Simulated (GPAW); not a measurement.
# Dielectric function and optical constants of RbCl, part 2 of 2

Aim: the dielectric function of RbCl, and the optical constants that follow from it. The cell comes from an older database entry, whose edges can differ from later determinations, mostly by under a per cent.

GPAW 26.7.0; DFT, PBE, plane-wave PAW (GPAW data sets), scalar-relativistic, RPA, optical limit.

So far. Step 2 (Ground state): There is a gap, 5.05 eV on this mesh (points off the mesh can give less), so no carriers' term is needed.

The database entry behind the starting cell differs from later determinations by our own check (about 0.5 % short), so it need not match the best structure at ambient conditions.

### Step 4. Dielectric function, RPA

Local fields let the induced charge screen the field inside the cell, which as a rule lowers ε, most along directions where the density is uneven.

This step: DFT, PBE, plane-wave PAW (GPAW data sets), scalar-relativistic, RPA, optical limit (GPAW 26.7.0).

The input, df.py:

```python
from gpaw.response.df import DielectricFunction

df = DielectricFunction('full.gpw', frequencies={'type': 'nonlinear', 'domega0': 0.03, 'omega2': 8},
                        ecut=50,
                        eta=0.15,
                        nbands=41,
                        txt='df.txt')
for direction in ['x']:
    df.get_dielectric_function(xc='RPA', direction=direction, filename=f'df_{direction}.csv')
```

On the command line:

```sh
> OMP_NUM_THREADS=1 python df.py
```

Numbers of over 12 decimals in the logs are rounded to 6 here.

What it wrote:

```text
Using integrator: PointIntegrator
NonLinearFrequencyDescriptor(from 0.000 to 59.487 eV, 487 points)
Nonperiodic BCs:  [False False False]
Using integrator: PointIntegrator
NonLinearFrequencyDescriptor(from 0.000 to 59.487 eV, 487 points)
Nonperiodic BCs:  [False False False]

Calculating chi0 body with:
    Ground state adapter containing:
    Number of spins: 1
    Number of kpoints: 729
    Number of irreducible kpoints: 35
    Number of completely occupied states: 8
    Number of partially occupied states: 8

    Linear response parametrization:
    q_c: [0.0, 0.0, 0.0]
    Number of frequency points: 487
    Planewave cutoff: 50.0
    Number of bands: 41
    Number of planewaves: 59
    Broadening (eta): 0.15

Integrating chi0 body.

Symmetries of q_c:
    Direct symmetries (Uq -> q): 48
    Indirect symmetries (TUq -> q): 0
In total 48 allowed symmetries.

35 groups of equivalent kpoints. 95.198903% reduction.

Integral kind: spectral function

Calculating chi0 optical extensions with:
    Ground state adapter containing:
    Number of spins: 1
    Number of kpoints: 729
    Number of irreducible kpoints: 35
    Number of completely occupied states: 8
    Number of partially occupied states: 8

    Linear response parametrization:
    Number of frequency points: 487
    Planewave cutoff: 50.0
    Number of bands: 41
    Number of planewaves: 59
    Broadening (eta): 0.15
Integrating chi0 head and wings.

Symmetries of q_c:
    Direct symmetries (Uq -> q): 48
    Indirect symmetries (TUq -> q): 0
In total 48 allowed symmetries.

35 groups of equivalent kpoints. 95.198903% reduction.

Integral kind: spectral function wings
```

Elapsed: 9.4 s, on 1 thread of Arm Neoverse V1, shared host; peak memory 0.28 GiB.

Numbers from this step:

* electronic dielectric constant ε∞, mean over x, y and z (by symmetry where fewer were run): 2.195
* main peak of Im epsilon, first axis: 10.71 eV

Some rows of df_x.csv (energy; Re and Im without local fields; Re and Im with them):

```text
0.000000, 2.598839, -0.000000, 2.195121, -0.000000
0.429336, 2.601947, 0.002181, 2.197341, 0.001558
0.878195, 2.611962, 0.004545, 2.204499, 0.003249
1.347938, 2.630282, 0.007217, 2.217602, 0.005165
1.840057, 2.658984, 0.010389, 2.238161, 0.007449
2.356191, 2.701271, 0.014380, 2.268522, 0.010341
2.898142, 2.762363, 0.019786, 2.312555, 0.014299
3.467895, 2.851549, 0.027894, 2.377265, 0.020337
4.067647, 2.988053, 0.042313, 2.477572, 0.031411
4.699832, 3.226794, 0.082249, 2.658353, 0.064306
5.367152, 3.601852, 0.485082, 2.938783, 0.424938
6.072622, 3.749852, 0.911517, 2.938413, 0.761916
6.819608, 3.831496, 1.643612, 2.951286, 1.130711
7.611886, 3.303244, 2.592005, 2.735334, 1.679032
8.453705, 1.745667, 2.004159, 1.440669, 1.642174
9.349861, 3.203760, 1.911074, 2.326683, 0.995617
10.305790, 1.177237, 3.029821, 1.616243, 2.026541
11.327680, 0.061506, 1.456285, 0.351372, 1.864682
12.422601, 1.266848, 0.923547, 0.867579, 0.725587
13.598673, 1.658102, 1.156700, 1.207712, 0.686962
```

Values under the direct gap are tails of Lorentzian lines. The Im ε, E ∥ x by photon energy; read off at these points:

| photon energy (eV) | Im ε, E ∥ x |
| --- | --- |
| 0.000 | 0 |
| 0.250 | 9.0e-4 |
| 0.500 | 0.00182 |
| 0.750 | 0.00276 |
| 1.000 | 0.00373 |
| 1.250 | 0.00475 |
| 1.500 | 0.00583 |
| 1.750 | 0.00700 |
| 2.000 | 0.00828 |
| 2.250 | 0.00969 |
| 2.500 | 0.0113 |
| 2.750 | 0.0131 |
| 3.000 | 0.0152 |
| 3.250 | 0.0177 |
| 3.500 | 0.0208 |
| 3.750 | 0.0246 |
| 4.000 | 0.0297 |
| 4.250 | 0.0369 |
| 4.500 | 0.0483 |
| 4.750 | 0.0705 |
| 5.000 | 0.135 |
| 5.250 | 0.266 |
| 5.500 | 0.442 |
| 5.750 | 0.426 |
| 6.000 | 0.701 |
| 6.250 | 0.698 |
| 6.500 | 0.803 |
| 6.750 | 1.14 |
| 7.000 | 1.30 |
| 7.250 | 1.28 |
| 7.500 | 1.61 |
| 7.750 | 1.82 |
| 7.907 | 2.22 |
| 8.000 | 2.18 |
| 8.250 | 1.93 |
| 8.500 | 1.56 |
| 8.750 | 1.03 |
| 9.000 | 0.820 |
| 9.250 | 0.925 |
| 9.500 | 1.20 |
| 9.750 | 1.68 |
| 10.000 | 2.13 |
| 10.096 | 2.27 |
| 10.250 | 2.12 |
| 10.500 | 2.09 |
| 10.750 | 2.38 |
| 11.000 | 1.97 |
| 11.250 | 2.03 |
| 11.500 | 1.35 |
| 11.750 | 1.05 |
| 12.000 | 0.883 |
| 12.250 | 0.762 |
| 12.500 | 0.728 |
| 12.750 | 0.700 |
| 13.000 | 0.680 |
| 13.250 | 0.655 |
| 13.500 | 0.644 |
| 13.750 | 0.746 |

The Re ε, E ∥ x by photon energy:

| photon energy (eV) | Re ε, E ∥ x |
| --- | --- |
| 0.0 | 2.20 |
| 0.5 | 2.20 |
| 1.0 | 2.21 |
| 1.5 | 2.22 |
| 2.0 | 2.25 |
| 2.5 | 2.28 |
| 3.0 | 2.32 |
| 3.5 | 2.38 |
| 4.0 | 2.46 |
| 4.5 | 2.59 |
| 5.0 | 2.80 |
| 5.5 | 2.81 |
| 6.0 | 3.02 |
| 6.5 | 3.15 |
| 7.0 | 2.86 |
| 7.5 | 2.83 |
| 8.0 | 2.12 |
| 8.5 | 1.39 |
| 9.0 | 1.84 |
| 9.5 | 2.44 |
| 10.0 | 2.24 |
| 10.5 | 1.72 |
| 11.0 | 0.887 |
| 11.5 | 0.277 |
| 12.0 | 0.617 |
| 12.5 | 0.905 |
| 13.0 | 1.01 |
| 13.5 | 1.17 |

Refractive index n and extinction k against photon energy:

| photon energy (eV) | n | k |
| --- | --- | --- |
| 0.0 | 1.48 | 0 |
| 0.5 | 1.48 | 6.1e-4 |
| 1.0 | 1.49 | 0.00125 |
| 1.5 | 1.49 | 0.00196 |
| 2.0 | 1.50 | 0.00276 |
| 2.5 | 1.51 | 0.00374 |
| 3.0 | 1.52 | 0.00499 |
| 3.5 | 1.54 | 0.00673 |
| 4.0 | 1.57 | 0.00947 |
| 4.5 | 1.61 | 0.0150 |
| 5.0 | 1.67 | 0.0404 |
| 5.5 | 1.68 | 0.131 |
| 6.0 | 1.75 | 0.200 |
| 6.5 | 1.79 | 0.225 |
| 7.0 | 1.73 | 0.376 |
| 7.5 | 1.74 | 0.463 |
| 8.0 | 1.61 | 0.679 |
| 8.5 | 1.32 | 0.591 |
| 9.0 | 1.39 | 0.296 |
| 9.5 | 1.61 | 0.373 |
| 10.0 | 1.63 | 0.653 |
| 10.5 | 1.49 | 0.701 |
| 11.0 | 1.24 | 0.799 |
| 11.5 | 0.909 | 0.741 |
| 12.0 | 0.921 | 0.480 |
| 12.5 | 1.02 | 0.358 |
| 13.0 | 1.06 | 0.322 |
| 13.5 | 1.12 | 0.288 |

Values under the direct gap are tails of Lorentzian lines. Table of loss function −Im 1/ε at q → 0, E ∥ x by energy loss; read off at these points:

| energy loss (eV) | loss function −Im 1/ε at q → 0, E ∥ x |
| --- | --- |
| 0.000 | 0 |
| 0.250 | 1.9e-4 |
| 0.500 | 3.8e-4 |
| 0.750 | 5.7e-4 |
| 1.000 | 7.7e-4 |
| 1.250 | 9.7e-4 |
| 1.500 | 0.00118 |
| 1.750 | 0.00140 |
| 2.000 | 0.00164 |
| 2.250 | 0.00190 |
| 2.500 | 0.00217 |
| 2.750 | 0.00248 |
| 3.000 | 0.00282 |
| 3.250 | 0.00321 |
| 3.500 | 0.00366 |
| 3.750 | 0.00421 |
| 4.000 | 0.00490 |
| 4.250 | 0.00582 |
| 4.500 | 0.00720 |
| 4.750 | 0.00982 |
| 5.000 | 0.0172 |
| 5.250 | 0.0305 |
| 5.500 | 0.0546 |
| 5.750 | 0.0472 |
| 6.000 | 0.0729 |
| 6.250 | 0.0786 |
| 6.500 | 0.0762 |
| 6.750 | 0.114 |
| 7.000 | 0.132 |
| 7.250 | 0.128 |
| 7.500 | 0.152 |
| 7.750 | 0.167 |
| 8.000 | 0.236 |
| 8.250 | 0.298 |
| 8.500 | 0.356 |
| 8.578 | 0.373 |
| 8.750 | 0.318 |
| 9.000 | 0.202 |
| 9.250 | 0.163 |
| 9.500 | 0.162 |
| 9.750 | 0.177 |
| 10.000 | 0.222 |
| 10.250 | 0.295 |
| 10.500 | 0.285 |
| 10.750 | 0.337 |
| 11.000 | 0.422 |
| 11.250 | 0.460 |
| 11.500 | 0.712 |
| 11.633 | 0.776 |
| 11.750 | 0.765 |
| 12.000 | 0.760 |
| 12.250 | 0.640 |
| 12.500 | 0.539 |
| 12.750 | 0.493 |
| 13.000 | 0.456 |
| 13.250 | 0.410 |
| 13.500 | 0.360 |
| 13.750 | 0.391 |

Values under the direct gap are tails of Lorentzian lines. Im ε, E ∥ x against photon energy; read off at these points:

| photon energy (eV) | without local fields | with local fields |
| --- | --- | --- |
| 0.00 | 0 | 0 |
| 0.50 | 0.00255 | 0.00182 |
| 1.00 | 0.00521 | 0.00373 |
| 1.50 | 0.00815 | 0.00583 |
| 2.00 | 0.0115 | 0.00828 |
| 2.50 | 0.0157 | 0.0113 |
| 3.00 | 0.0210 | 0.0152 |
| 3.50 | 0.0285 | 0.0208 |
| 4.00 | 0.0402 | 0.0297 |
| 4.50 | 0.0632 | 0.0483 |
| 5.00 | 0.162 | 0.135 |
| 5.50 | 0.501 | 0.442 |
| 6.00 | 0.841 | 0.701 |
| 6.50 | 1.17 | 0.803 |
| 7.00 | 1.94 | 1.30 |
| 7.50 | 2.49 | 1.61 |
| 7.91 | 3.10 | 2.22 |
| 8.00 | 2.92 | 2.18 |
| 8.50 | 1.92 | 1.56 |
| 9.00 | 1.30 | 0.820 |
| 9.50 | 2.36 | 1.20 |
| 10.00 | 3.70 | 2.13 |
| 10.50 | 3.23 | 2.09 |
| 10.74 | 2.74 | 2.40 |
| 11.00 | 2.10 | 1.97 |
| 11.50 | 1.10 | 1.35 |
| 12.00 | 0.881 | 0.883 |
| 12.50 | 0.977 | 0.728 |
| 13.00 | 0.922 | 0.680 |
| 13.50 | 1.07 | 0.644 |
| 13.69 | 1.20 | 0.736 |

Optical constants at common wavelengths, from n + ik = √ε:

| wavelength (nm) | n | k | R (%) | 1/α |
| --- | --- | --- | --- | --- |
| 1064 | 1.49 | 0.001 | 3.8 | 57 µm |
| 800 | 1.49 | 0.002 | 3.9 | 31 µm |
| 532 | 1.51 | 0.003 | 4.1 | 13 µm |
| 450 | 1.52 | 0.004 | 4.2 | 8.3 µm |
| 365 | 1.54 | 0.006 | 4.5 | 4.6 µm |
| 308 | 1.57 | 0.010 | 4.9 | 2.5 µm |
| 193 | 1.76 | 0.200 | 8.0 | 77 nm |

Below the direct gap, k and the depth come from the tails of the Lorentzian lines, not from transitions.

Rows near the edge hang on the gap, which this functional as a rule makes too small, and phonon-assisted absorption is left out.

### Step 5. Results

* electronic dielectric constant ε∞, mean over x, y and z (by symmetry where fewer were run) (RPA): 2.20
* main peak of Im epsilon, first axis: 10.7 eV

In words: At this level (PBE, RPA) RbCl has ε∞ = 2.20 and n = 1.48 at 1550 nm, and Im ε peaks at 10.7 eV. On the mesh the gap is 5.05 eV and the least direct gap 5.05 eV. Local fields change the static value along x from 2.60 to 2.20 (-16 %). Distinct maxima of Im ε, read by a parabola through the highest points, lie at 7.93 eV (2.2), 10.12 eV (2.3), 10.71 eV (2.4) and 11.19 eV (2.1). Excitons and phonon-assisted transitions are missing; PBE gaps are as a rule too small, which pulls the onset down and ε∞ up. The sum runs over mesh points, so small or evenly spaced maxima can still be ripples of the mesh.

[Machine, clock and banner lines and Python warnings are left out of the logs.]

[Logs are printed without paths, hosts, clocks, repeated set-up lines and the standing remarks that a program may print on its own settings, such as how far it seeks lower states.]

[Hosts, paths, dates, database ids (printed as entryN), source tags and the programs' standing remarks are cut or masked in the printed files.]
